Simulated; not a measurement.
## Sensitivity of the G0W0 gap of SrSnO3 (Pm-3m)

Aim: change settings of a G0W0 run on SrSnO3 (Pm-3m) and see what moves.

Method: G0W0 on LDA, plane waves, PAW.

The database entry behind the starting cell is an old determination (1946), so it need not match the best structure at ambient conditions.

In doubt: masses and optical values from hybrid runs of this build are listed as unsure (step 4), which bears on the screening that GW takes from such a start.

## 1. Set-up

Symmetry: Pm-3m, No. 221, cubic system. The conventional cell has a = 4.025 Å, b = 4.025 Å, c = 4.025 Å, α = 90.00°, β = 90.00°, γ = 90.00°. Sr has 12 O at 2.85 Å nearest. Sn has 6 O at 2.01 Å nearest. Nearest to O lie 2 Sn at 2.01 Å and 4 Sr at 2.85 Å. Farther neighbours and most contacts between anions are not listed.

The cell and positions come from the Crystallography Open Database and are kept as given unless a step says otherwise. The default PAW set here is soft_2. Its files were made with PBE.

## 2. The base run: 4×4×4 mesh, 240 empty bands, screening to 138 eV

Now the one-shot GW correction: screening in the RPA, then the self-energy of the levels asked for.

Input file input.yaml:

```yaml
crystal:
  lattice:
    - [4.0254, 0.0, 0.0]
    - [0.0, 4.0254, 0.0]
    - [0.0, 0.0, 4.0254]
  atoms:
    - { symbol: Sr, position: [0.5, 0.5, 0.5] }
    - { symbol: Sn, position: [0.0, 0.0, 0.0] }
    - { symbol: O, position: [0.5, 0.0, 0.0] }
    - { symbol: O, position: [0.0, 0.5, 0.0] }
    - { symbol: O, position: [0.0, 0.0, 0.5] }
kpoints:
  mp_grid: { grid: [4, 4, 4] }
hamiltonian:
  xc: lda
scf:
  occupations: { method: fixed }
gw:
  n_empty_bands: 240
  ecut_chi: 138
  qp_bands: [v2, c2]
  qp_kpoints: band_edges
  screening: { model: contour_deformation }
```

Command:

```sh
$ dft run input.yaml --threads 3 --pin off --max-ram 92160MiB --backend cuda --events-out ev --progress --plain --runs-dir out --devices 1 --max-vram 13GiB  # rebuilt from the run's record
```

Numbers of over 12 decimals in the logs are rounded to 6 here.

The program printed:

```text
GPUs: using 1 of 1 available (devices: 1).
Engine: dft, x86_64-unknown-linux-gnu
Pseudopotentials: kind: paw
Pseudopotential: Sr, paw, valence charge 10, recommended cutoff 420 eV (normal), Sr.paw
Pseudopotential: Sn, paw, valence charge 14, recommended cutoff 420 eV (normal), Sn.paw
Pseudopotential: O, paw, valence charge 6, recommended cutoff 420 eV (normal), O.paw
Functional definition: SPW92
  exchange = slater_x
  correlation = pw_c
device memory: the entry about to start is reckoned to put 0.6 GiB on a device that reports 53.0 GiB free (of which the cap on the GPU budget leaves the run 13.0 GiB)
GPU FFT provider: cuFFT
GPU libraries: cuBLAS 13.8.2, cuFFT 12.4.0, cuSOLVER 12.3.4
Crystal: 5 atoms, lattice volume = 65.227 Å³
Basis set: ecut = 420 eV, 1309 PW (Γ)
Bands: 26, of which v1, the nominal top of the filled ones, is band 21 counted from 1 (20 counted from 0)
Symmetry: 48 space group operations
Space group: Pm-3m (ITA 221), of the structure as read, at distance tolerance 4.0e-5 Å
k-points: 10 of 64
Non-local potential: Sr, projectors of the file, l = 0: 3, l = 1: 2, l = 2: 2
Non-local potential: Sn, projectors of the file, l = 0: 2, l = 1: 2, l = 2: 2, l = 3: 2
Non-local potential: O, projectors of the file, l = 0: 2, l = 1: 2, l = 2: 1
PAW form: soft (Blöchl's): semilocal exchange-correlation on the pseudo side does not see the compensation charge
PAW frozen core: Sr, regenerated for the run's functional, and the local potential with it (the file was generated under x = pbe(κ = 0.804, μ = 0.219515), c = pbe(β = 0.066725))
PAW frozen core: Sn, regenerated for the run's functional, and the local potential with it (the file was generated under x = pbe(κ = 0.804, μ = 0.219515), c = pbe(β = 0.066725))
PAW frozen core: O, regenerated for the run's functional, and the local potential with it (the file was generated under x = pbe(κ = 0.804, μ = 0.219515), c = pbe(β = 0.066725))
PAW one-centre angular grid: Sr, 110 points (default); XC on 64 Gauss nodes
PAW one-centre angular grid: Sn, 590 points (default); XC on 64 Gauss nodes
PAW one-centre angular grid: O, 110 points (default); XC on 64 Gauss nodes
Initial density: superposition of atomic densities (neutral atoms: chi_scale 0, normalization atom), corrected by the library's trained network
Initial wavefunctions: pseudopotential atomic-orbital guess
GPU buffer pool allocated for 19683 grid points (all kernels)
GPU transforms: local potential and band sums: pruned to the plane-wave sphere, on 27×27×27
Functional: x = slater, c = lda
SCF iter   1: F=—  HF=-10993.607200 eV  |F-HF|=—  |Δ(HF+E_count)|=         —  Δρ=1.74e-2  dr2=1.70e-1  ethr=1.77e-3  ⟨swp⟩=5.2  Hψ=1230  notcnv=0  defer=21
[...]
E_vxc        = -540.212735  (∫ρ·V_xc dr)
  E_paw        = -7046.556143  (= ΣΔE_a)
  E_vpaw       = -529.046893  (= ΣTr[D̂ρ^β])
  E_aug_tail   = 0.007428  (compensation charges beyond the density's cutoff)
  E_ewald      = -3138.439715
  E_core_change = 1.009798  (= ΣΔE_core)
  E_smearing   = -0.000000  (= −TS)
  E_closure    = -0.000000  (closes the sum)
  Σ components = -10993.558023   (vs F -10993.558023, Δ=0.00e0)
--- Band table (eV; the first three rows and the last of 10) ---
  k-point 0: bands = [... 17 lower, 8.4035, 8.6760, 8.6760, 8.6760, 11.1609, 14.6624, 14.6624, 15.4191, ... 1 higher]
  k-point 1: bands = [... 17 lower, 8.2509, 8.2509, 8.5267, 8.5267, 13.0315, 15.4714, 15.5361, 16.6429, ... 1 higher]
  k-point 2: bands = [... 17 lower, 8.2232, 8.2232, 8.2817, 8.2817, 15.1553, 16.3590, 16.4361, 17.1009, ... 1 higher]
  k-point 9: bands = [... 17 lower, 8.9337, 9.5386, 9.5386, 9.5386, 15.0931, 15.0931, 15.0931, 18.3784, ... 1 higher]
--- G₀W₀: contour deformation, 7 samples at zero and on the imaginary axis and 2 off it, 64 q-points, 240 empty bands' worth ---
  eigenvalues of the whole cell's RPA ε∞ on this k-mesh (on a slab, of 1 + 4πα/V) = 4.2591, 4.2591, 4.2591; static W/v taken at q = 0 is 0.234792
  bands read: the sum over 261 bands ends inside a degenerate multiplet in 2 slots, whose members it reads at an even weight; the widest, k=0: bands 260 to 262 (counted from 1) at 2/3 each
  gw.qp_kpoints: band_edges: 6 of 10 stored k-points solved, in 1 pass; an edge of the gap read off the rows below is read off those points alone
    valence top: of the k-points left out ik 4 came nearest to being solved in a further pass, in band 21 (counted from 1, as in the quasiparticle table): it holds the edge there only if its correction is more favourable than any solved in that band by at least 0.565 eV; those differ by 0.077 eV
    conduction bottom: of the k-points left out ik 1 came nearest to being solved in a further pass, in band 22 (counted from 1, as in the quasiparticle table): it holds the edge there only if its correction is more favourable than any solved in that band by at least 1.871 eV; those differ by 0.393 eV
    ik  band        ε_KS         Σx   Σc(E_QP)       V_xc       Z   E_QP_lin       E_QP  E_QP is
     0    20      8.6760   -25.8473     4.5428   -20.6029  0.7570     7.9668     7.9744  root
     0    21      8.6760   -25.8473     4.5428   -20.6029  0.7570     7.9668     7.9744  root
     0    22     11.1609   -14.6987    -3.8781   -19.7025  0.8257    12.2982    12.2865  root
     0    23     14.6624    -6.2013    -4.4103   -11.7928  0.8392    15.8609    15.8435  root
     5    20      8.9174   -27.7584     3.8317   -23.3890  0.7714     8.3761     8.3798  root
     5    21      9.4628   -26.1751     4.6665   -20.7931  0.7579     8.7396     8.7472  root
     5    22     16.6481   -10.6217    -4.8771   -17.0173  0.8024    18.2068    18.1667  root
     5    23     17.2688    -8.4947    -4.8646   -14.8786  0.8128    18.8284    18.7881  root
[...]
9    20      9.5386   -26.3621     4.6789   -20.9779  0.7579     8.8261     8.8334  root
     9    21      9.5386   -26.3621     4.6789   -20.9779  0.7579     8.8261     8.8334  root
     9    22     15.0931    -8.5201    -4.4706   -14.2287  0.8318    16.3503    16.3310  root
     9    23     15.0931    -8.5201    -4.4706   -14.2287  0.8318    16.3503    16.3310  root
[key lines of the parts left out:]
SCF converged after 6 iterations
Free energy (F): -10993.558023 eV
Fermi energy:    9.538639 eV
```

Run time: 11 s. Hardware: 1 × NVIDIA H100 80GB HBM3 (shared by 6 runs) with 3 threads of AMD EPYC 7R13 (Zen 3), shared host; peak memory 1.2 GiB; 12 s of CPU time.

This step gave:

```yaml
bands_summed: 261
rpa_eps_infinity_on_this_mesh_eigenvalues: 4.259, 4.259, 4.259
plane_waves_in_the_screening_matrix: 251
q_points_in_the_mesh: 64
g0w0_gap_on_the_mesh: 3.453 eV
k_of_the_valence_top: -0.5, -0.5, -0.5
k_of_the_conduction_bottom: 0, 0, 0
starting_gap_on_the_mesh: 1.622 eV
z_at_the_valence_top: 0.7579
z_at_the_conduction_bottom: 0.8257
least_direct_g0w0_gap_on_the_computed_points: 4.312 eV
```

The gap on the mesh goes from 1.62 eV to 3.45 eV, a correction of +1.83 eV. Between the two edge states, bare exchange in place of the xc potential would open the gap by 10.39 eV, and correlation takes back 8.56 eV.

## 3. Variant: larger pair-density box

input.yaml, as its differences from that of step 2:

```diff
@@ -18,4 +18,4 @@
 gw:
-  n_empty_bands: 240
-  ecut_chi: 138
+  n_empty_bands: 148
+  ecut_chi: 100
   qp_bands: [v2, c2]
@@ -23 +23,2 @@
   screening: { model: contour_deformation }
+  ecutfock_ratio: 2
```

The program printed:

```text
GPUs: using 1 of 1 available (devices: 1).
[...]
GPU FFT provider: cuFFT
GPU libraries: cuBLAS 13.8.2, cuFFT 12.4.0, cuSOLVER 12.3.4
Crystal: 5 atoms, lattice volume = 65.227 Å³
Basis set: ecut = 420 eV, 1309 PW (Γ)
Bands: 26, of which v1, the nominal top of the filled ones, is band 21 counted from 1 (20 counted from 0)
Symmetry: 48 space group operations
[...]
k-points: 10 of 64
[...]
GPU buffer pool allocated for 19683 grid points (all kernels)
[...]
SCF iter   1: F=—  HF=-10993.607200 eV  |F-HF|=—  |Δ(HF+E_count)|=         —  Δρ=1.74e-2  dr2=1.70e-1  ethr=1.77e-3  ⟨swp⟩=5.2  Hψ=1230  notcnv=0  defer=21
[...]
SCF iter   6: F=-10993.558023 eV  HF=-10993.558023 eV  |F-HF|=3.90e-8  |Δ(HF+E_count)|=   1.10e-7  Δρ=9.77e-6  dr2=7.56e-8  ethr=2.38e-10  ⟨swp⟩=9.5  Hψ=1297  notcnv=0
SCF 1 converged in 6 iterations: F = -10993.558023 eV  dr2 = 7.56e-8
[...]
NSCF: frozen V_eff on 10 k-points, pencils in batches of 32, up to order 104
[...]
NSCF: frozen V_eff on 10 k-points
G₀W₀ screening: q 1/10
[... further progress lines ...]
SCF converged after 6 iterations
Free energy (F): -10993.558023 eV
[...]
Internal energy: -10993.558023 eV  (E = F + TS)
E sigma→0 (E₀):  -10993.558023 eV
Fermi energy:    9.538639 eV
[...]
--- Band table (eV; the first three rows and the last of 10) ---
  k-point 0: bands = [... 17 lower, 8.4035, 8.6760, 8.6760, 8.6760, 11.1609, 14.6624, 14.6624, 15.4191, ... 1 higher]
  k-point 1: bands = [... 17 lower, 8.2509, 8.2509, 8.5267, 8.5267, 13.0315, 15.4714, 15.5361, 16.6429, ... 1 higher]
  k-point 2: bands = [... 17 lower, 8.2232, 8.2232, 8.2817, 8.2817, 15.1553, 16.3590, 16.4361, 17.1009, ... 1 higher]
  k-point 9: bands = [... 17 lower, 8.9337, 9.5386, 9.5386, 9.5386, 15.0931, 15.0931, 15.0931, 18.3784, ... 1 higher]
[...]
0    20      8.6760   -25.8473     4.7054   -20.6029  0.7595     8.1326     8.1370  root
     0    21      8.6760   -25.8473     4.7054   -20.6029  0.7595     8.1326     8.1370  root
     0    22     11.1609   -14.6987    -3.7035   -19.7025  0.8282    12.4781    12.4610  root
     0    23     14.6624    -6.2013    -4.3333   -11.7928  0.8396    15.9408    15.9205  root
     5    20      8.9174   -27.7584     4.0153   -23.3890  0.7747     8.5619     8.5634  root
     5    21      9.4628   -26.1751     4.8333   -20.7931  0.7605     8.9097     8.9141  root
     5    22     16.6481   -10.6217    -4.7388   -17.0173  0.8038    18.3553    18.3050  root
     5    23     17.2688    -8.4947    -4.7416   -14.8786  0.8136    18.9600    18.9111  root
[...]
9    20      9.5386   -26.3621     4.8485   -20.9779  0.7606     8.9988     9.0030  root
     9    21      9.5386   -26.3621     4.8485   -20.9779  0.7606     8.9988     9.0030  root
     9    22     15.0931    -8.5201    -4.3722   -14.2287  0.8327    16.4528    16.4295  root
     9    23     15.0931    -8.5201    -4.3722   -14.2287  0.8327    16.4528    16.4295  root
```

It took 7.5 s on 1 × NVIDIA H100 80GB HBM3 (shared by 6 runs) with 3 threads; peak memory 1.1 GiB; 11 s of CPU time.

The G0W0 gap on the mesh is 3.458 eV.

Against the base:

| setting | base | variant |
| --- | --- | --- |
| empty bands | 240 | 148 |
| screening cutoff (eV) | 138 | 100 |
| ecutfock ratio | - | 2 |

| quantity | variant | base |
| --- | --- | --- |
| starting gap on the mesh | 1.622 | 1.622 |
| G0W0 gap on the mesh | 3.458 | 3.453 |
| least direct G0W0 gap on the computed points | 4.324 | 4.312 |
| Z at the valence top | 0.761 | 0.758 |
| Z at the conduction bottom | 0.828 | 0.826 |

## 4. Variant: starting point

This step: G0W0 on Hartree-Fock, plane waves, PAW.

input.yaml, as its differences from that of step 3:

```diff
@@ -14,3 +14,3 @@
 hamiltonian:
-  xc: lda
+  xc: hf
 scf:
@@ -23,2 +23 @@
   screening: { model: contour_deformation }
-  ecutfock_ratio: 2
```

The program printed:

```text
GPUs: using 1 of 1 available (devices: 1).
[...]
davidson cushion auto → on  (no smearing: the cushion is to keep the highest requested band from converging to the state above it; pin scf.eigensolver.cushion to override)
[...]
GPU FFT provider: cuFFT
GPU libraries: cuBLAS 13.8.2, cuFFT 12.4.0, cuSOLVER 12.3.4
Crystal: 5 atoms, lattice volume = 65.227 Å³
Basis set: ecut = 420 eV, 1309 PW (Γ)
Bands: 26, of which v1, the nominal top of the filled ones, is band 21 counted from 1 (20 counted from 0)
Symmetry: 48 space group operations
[...]
k-points: 10 of 64
[...]
GPU buffer pool allocated for 19683 grid points (all kernels)
[...]
SCF iter   1: F=—  HF=-11125.483588 eV  |F-HF|=—  |Δ(HF+E_count)|=         —  Δρ=1.26e-2  dr2=8.46e-2  ethr=1.77e-3  ⟨swp⟩=9.6  Hψ=1358  notcnv=0
[...]
SCF iter   4: F=-11125.464788 eV  HF=-11125.464744 eV  |F-HF|=4.37e-5  |Δ(HF+E_count)|=   5.82e-4  Δρ=2.59e-4  dr2=2.40e-5  ethr=1.06e-6  ⟨swp⟩=4.1  Hψ=760  notcnv=0
SCF 1 stopped early in 4 iterations: F = -11125.464788 eV  dr2 = 2.40e-5
[...]
GPU FFT provider: cuFFT
GPU libraries: cuBLAS 13.8.2, cuFFT 12.4.0, cuSOLVER 12.3.4
[...]
GPU buffer pool allocated for 19683 grid points (all kernels)
[...]
Free energy (F): -11150.101991 eV
Frozen-core exchange: fock
[...]
Internal energy: -11150.101991 eV  (E = F + TS)
E sigma→0 (E₀):  -11150.101991 eV
Fermi energy:    4.766818 eV
[...]
--- Band table (eV; the first three rows and the last of 10) ---
  k-point 0: bands = [... 17 lower, 3.1700, 3.8490, 3.8490, 3.8490, 17.4543, 20.2459]
  k-point 1: bands = [... 17 lower, 3.0184, 3.0184, 3.6219, 3.6219, 19.3580, 21.2175]
  k-point 2: bands = [... 17 lower, 2.9631, 2.9631, 3.3145, 3.3145, 22.0078, 22.3624]
  k-point 9: bands = [... 17 lower, 4.6492, 4.6492, 4.7668, 4.7668, 21.0991, 21.0991]
  guard bands above this table: 3 of the run's 26 bands. The solve was not asked for them (output.publish_guard_bands: true or output.eigenvalues: true publishes all)
[...]
0    20      3.8490   -26.2403     3.0541   -26.2230  0.8881     6.8643     6.8858  root
     0    21      3.8490   -26.2403     3.0541   -26.2230  0.8881     6.8643     6.8858  root
     0    22     17.4543   -12.1640    -2.9868   -12.1975  0.9198    14.5126    14.5010  root
     0    23     20.2459    -5.3494    -2.8529    -5.3622  0.9281    17.4181    17.4058  root
     3    20      3.3889   -25.7315     3.0967   -25.7191  0.8873     6.4502     6.4732  root
     3    21      4.1853   -26.6025     3.0295   -26.5862  0.8891     7.1778     7.1984  root
     3    22     20.6567   -12.4270    -2.9946   -12.4444  0.9139    17.6930    17.6795  root
     3    23     21.8171    -6.2399    -2.8776    -6.2489  0.9246    18.9617    18.9485  root
[...]
9    20      4.7668   -28.0281     2.7968   -28.0053  0.8942     7.5253     7.5409  root
     9    21      4.7668   -28.0281     2.7968   -28.0053  0.8942     7.5253     7.5409  root
     9    22     21.0991    -7.3701    -2.9475    -7.3887  0.9238    18.1833    18.1702  root
     9    23     21.0991    -7.3701    -2.9475    -7.3887  0.9238    18.1833    18.1702  root
```

Run time: 22 s. Hardware: 1 × NVIDIA H100 80GB HBM3 (shared by 6 runs) with 3 threads; peak memory 1.4 GiB.

The G0W0 gap on the mesh is 6.761 eV.

Against the base:

| setting | base | variant |
| --- | --- | --- |
| start | LDA | Hartree-Fock |
| empty bands | 240 | 148 |
| screening cutoff (eV) | 138 | 100 |

| quantity | variant | base |
| --- | --- | --- |
| starting gap on the mesh | 12.687 | 1.622 |
| G0W0 gap on the mesh | 6.761 | 3.453 |
| least direct G0W0 gap on the computed points | 7.615 | 4.312 |
| Z at the valence top | 0.887 | 0.758 |
| Z at the conduction bottom | 0.920 | 0.826 |

## 5. Summary of results

| Property | Result |
| --- | --- |
| base | 3.45 eV, 11 s |
| larger pair-density box | 3.46 eV, 7.5 s |
| starting point | 6.76 eV, 22 s |

What this shows: Larger pair-density box: the gap moves by +0.005 eV. The variant differs from the base in empty bands, screening cutoff and ecutfock ratio together, so the change can't be laid to one of them. Starting point: the gap moves by +3.31 eV and the time by a factor of 2.0. The variant differs from the base in start, empty bands and screening cutoff together, so the change can't be laid to one of them. All runs here use a coarse mesh and modest cutoffs; they test settings and are not final values. The 4×4×4 mesh is coarse for this cell (its supercell is 16 Å along the shortest edge). The RPA ε∞ on it, from the LDA start, is 4.26; such meshes misread the long-range screening, most where the gap is narrow. This is the ideal cubic cell; many perovskites, halides above all, are cubic only on average, and local tilts or off-centring can widen the gap. The many-body steps are scalar-relativistic: spin-orbit coupling is not in them.

[Paths, hosts, dates, memory and timing lines, banners, echoed tables and standing remarks are left out of the program output.]

[Logs are printed without paths, hosts, clocks, repeated set-up lines and the standing remarks that a program may print on its own settings, such as how far it seeks lower states.]

[Runs of the session that timed out or met a known fault of the program may be left out.]

[Cells called generated may have been cut or substituted from an entry of the Crystallography Open Database or the Materials Project.]

[Hosts, paths, dates, database ids (printed as entryN), source tags and the programs' standing remarks are cut or masked in the printed files.]
